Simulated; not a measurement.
# Where V_Li (site 1) puts its levels in the gap of Li5SbO5 (C2/m), part 2 of 2

Wanted: the transition levels of a vacancy in Li5SbO5 (C2/m), from a cell of 88 host atoms with 1 Li taken out.

Place-levels on PBEsol runs: charge-transition levels and formation energies with image-charge correction and potential alignment at the atomic sites.

So far. Step 3 (place-levels, PBEsol): Under PBEsol the gap is 3.13 eV, (+1/0) 0.00 (with band filling), (0/−1) 0.13 eV.

## Step 3: place-levels, PBEsol (continued)

Levels between the charges placed, in eV above the valence top:

|  | gap (eV) | (+1/0) | (0/−1) |
| --- | --- | --- | --- |
| PBEsol | 3.13 | 0.00 | 0.13 |

Corrections by state:

| charge | moment (μB) | image terms and alignment (eV) | band filling (eV) | ε used | over the lowest of its charge, as the program ranks them, band filling apart (eV) |
| --- | --- | --- | --- | --- | --- |
| +1 | 2.0 | -0.026 | -0.202 | principal values (10.17, 11.71, 14.19) | 0.000 |
| 0 | 1.0 | 0.000 | - | - | 0.000 |
| −1 | 0.0 | 0.251 | - | principal values (10.17, 11.71, 14.19) | 0.000 |
| +1 | 0.0 | -0.030 | - | principal values (10.17, 11.71, 14.19) | 0.023 |

The charged structures listed were also run neutral, and place-levels reads from each pair, by the potential or the spins, how wide the charge is by which they differ; that can be the carrier of either run.

| charge | rms radius (Å) | spread where it is widest against the cell (Å) | wide from (Å) | reading |
| --- | --- | --- | --- | --- |
| +1 | 5.5 | 3.06 | 1.28 | wide |
| −1 | 4.1 | 2.34 | 1.28 | wide |

The neutral runs of these pairs need not share the spin of the lowest neutral state, and very wide values only mean spread over the cell.

From the program's caveats on the states, each cut to its opening words:

- charge +1 (2 μB): it parts from the run at its places by a charge that spreads by about 3.1 Å along one vector (1.3 Å or more is wide), by its potential at epsilon [3.28, 3.42, [...]
- charge +1 (2 μB): a band-filling correction moves a carrier to the host's band edge, which changes its energy by -0.202 eV
- charge +1 (2 μB): its displacements don't fall off away from the defect: farther atoms stand 0.048 Å off the host's places
- charge 0 (1 μB): its displacements don't fall off away from the defect: farther atoms stand 0.065 Å off the host's places
- charge −1: it parts from the run at its places by a charge that spreads by about 2.3 Å along one vector (1.3 Å or more is wide), by its potential at epsilon [3.28, 3.42, [...]
- charge −1: the far atoms show a dipole or second moment of the defect's charge, for which the correction takes or leaves out 0.143 eV: further moments aren't read, and [...]
- charge −1: its displacements don't fall off away from the defect: farther atoms stand 0.083 Å off the host's places
- charge +1: it parts from the run at its places by a charge that spreads by about 3.4 Å along one vector (1.3 Å or more is wide), by its potential at epsilon [3.28, 3.42, [...]
- charge +1: its displacements don't fall off away from the defect: farther atoms stand 0.017 Å off the host's places

Chemical potentials of the elements' reference phases, run alike. Formation energies (elemental references), with the Fermi level at the valence top and at the conduction bottom (gap 3.13 eV):

| charge | at valence top (eV) | at conduction bottom (eV) | correction included (eV) |
| --- | --- | --- | --- |
| +1 | 4.42 | 7.55 | -0.23 |
| 0 | 4.42 | 4.42 | 0.00 |
| −1 | 4.55 | 1.43 | 0.25 |

```json
{"Fermi level (eV)": "0.00", "lowest formation energy (eV)": "4.42"}
{"Fermi level (eV)": "0.28", "lowest formation energy (eV)": "4.27"}
{"Fermi level (eV)": "0.57", "lowest formation energy (eV)": "3.99"}
{"Fermi level (eV)": "0.85", "lowest formation energy (eV)": "3.70"}
{"Fermi level (eV)": "1.14", "lowest formation energy (eV)": "3.42"}
{"Fermi level (eV)": "1.42", "lowest formation energy (eV)": "3.14"}
{"Fermi level (eV)": "1.71", "lowest formation energy (eV)": "2.85"}
{"Fermi level (eV)": "1.99", "lowest formation energy (eV)": "2.57"}
{"Fermi level (eV)": "2.27", "lowest formation energy (eV)": "2.28"}
{"Fermi level (eV)": "2.56", "lowest formation energy (eV)": "2.00"}
{"Fermi level (eV)": "2.84", "lowest formation energy (eV)": "1.71"}
{"Fermi level (eV)": "3.13", "lowest formation energy (eV)": "1.43"}
```

## Step 4: Levels against the band edges, r2SCAN

r2SCAN on the same structure is run to see how far the result rests on the functional, though not on the errors that semilocal functionals share; the sampling changes too, to one point at (¼, ¼, ¼), so differences hold both changes.

Input file qm1.r2scan/input.yaml:

```yaml
crystal:
  checkpoint: "../qm1.relax.run"
  host: checkpoint
total_charge: -1
basis:
  ecutwfc: 500
  xc_grid: 2
hamiltonian:
  xc: r2scan
kpoints:
  mp_grid: { grid: [1, 1, 1], shift: [0.25, 0.25, 0.25] }
scf:
  occupations: { method: fermi_dirac, width: 0.01 }
  max_iter: 80
output:
  forces: true
  eigenvalues: true
  charged_corrections:
    epsilon: [3.28, 3.42, 3.24]
    static_epsilon: [[14.06, 0.0, 0.71], [0.0, 11.71, 0.0], [0.71, 0.0, 10.3]]
    defect_position: [0.655726, 0.655726, 0.569986]
  eigenstates: { localisation: true }
  populations: true
  band_densities: [{ bands: [v1, v1] }, { bands: [c1, c1] }]
  write_density: true
  write_potential: true
  volumetric_format: npy
  elf: true
checkpoint:
  write: "../qm1.r2scan.run"
  compress: false
  write_wavefunctions: false
  write_every: 100000
```

Elapsed: 55 s, on 4 threads of Arm Neoverse V1, shared host; peak memory 2.4 GiB; 3.5 min of CPU time.

Input file levels.r2scan.yaml:

```yaml
host:
  run: host.r2scan.run
states: [qm1.r2scan.run, q0_M1.r2scan.run, qp1.r2scan.run, qp1_M2.r2scan.run]
geometry_from:
  qm1.r2scan.run: qm1.relax.run
  q0_M1.r2scan.run: q0_M1.relax.run
  qp1.r2scan.run: qp1.relax_smeared.run
  qp1_M2.r2scan.run: qp1_M2.relax.run
  host.r2scan.run: host.relax.run
chemical_potentials:
  Li:
    energy: -205.1324
    dataset: "<sha256 of the dataset>"
```

Launch:

```console
dft place-levels levels.r2scan.yaml -- --threads 4 --pin off --max-ram 7536MiB
```

Numbers of over 12 decimals in the logs are rounded to 6 here.

The program printed:

```text
[...]
(0/-1) 0.203 eV above the valence edge, 3.565 eV under the conduction edge
formation energy of charge +1: +4.740 eV with the Fermi level at the valence edge
formation energy of charge 0: +4.740 eV with the Fermi level at the valence edge
formation energy of charge -1: +4.942 eV with the Fermi level at the valence edge
  edges by r2scan, gap 3.768 eV; the host is sampled to repeats of 8.06 Å
[... the lines on each state left out ...]
```

Run time: 0.32 s. Hardware: 4 threads.

Under r2SCAN the gap is 3.77 eV, (+1/0) 0.00 (with band filling), (0/−1) 0.20 eV; the stage before (PBEsol, at other k-points) gave a gap of 3.13 eV and levels within 0.07 eV of these.

## Step 5: Cost and result

Levels between neighbouring charges, in eV above each run's own valence top:

|  | gap (eV) | (+1/0) | (0/−1) | CPU time a state at this stage (restarts are quicker than cold starts) |
| --- | --- | --- | --- | --- |
| PBEsol, 2×2×2 shifted mesh | 3.13 | 0.00 | 0.13 | 17 min |
| r2SCAN on PBEsol structures, (¼, ¼, ¼) | 3.77 | 0.00 | 0.20 | 7.7 min |

## Step 6: Results

```
gap of the host                                                             : 3.13 eV (PBEsol)
level (plus 1/0)                                                            : 0.00 eV above the valence top (-0.20 eV above the valence top without the band-filling term)
level (0/minus 1)                                                           : 0.13 eV above the valence top
lowest of the charges placed, just above the valence top (0.02 eV)          : 0
lowest of the charges placed, just below the conduction bottom (0.02 eV)    : −1
lowest formation energy at mid-gap of the charges run, elemental references : 2.99 eV
```

In words: Of the charges placed (−1, 0 and +1), the lowest changes at 0.13 eV (0/−1) above the valence top, in a gap of 3.13 eV. (0/−1) lies nearer to a band edge than the share of the finite-size correction in it (0.25 eV), and that correction holds for a localised charge alone. (0/−1) lies 0.13 eV from a band edge, less than the doubt on such levels. Charges below −1 were not placed, so these runs say nothing of levels that involve them. States placed: +1 at 2 μB and 0 μB; 0 at 1 μB; −1 at 0 μB. Other spin states or structures, where not listed, weren't placed. The program finds carriers beyond a band edge of the host and adds a band-filling term at charge +1 (-0.20 eV); steps to such a charge show no bound level, and a defect level inside a band would be read the same way. Limits: the images are only 8.1 Å apart; PBEsol makes the gap too small and tends to spread out bound carriers; where a gas molecule sets a chemical potential or the host's formation energy, its binding is uncorrected; spin–orbit coupling, which can matter with heavy atoms, is left out; force components of up to 0.10 eV/Å remain in a run at the final settings.

[Logs are printed without paths, hosts, clocks, repeated set-up lines and the standing remarks that a program may print on its own settings, such as how far it seeks lower states.]

[Hosts, paths, dates, database ids (printed as entryN), source tags and the programs' standing remarks are cut or masked in the printed files.]

[Where a table of states has a column of steps, it counts the stored structures, which are thinned; the runs took as many ionic steps or more.]

[A defect's name tells the site on which it was built; relaxed atoms can leave that site.]

[For some hosts the program warned that the k-mesh of the response run may be too coarse for force constants and the static dielectric constant; such warnings are not shown here.]
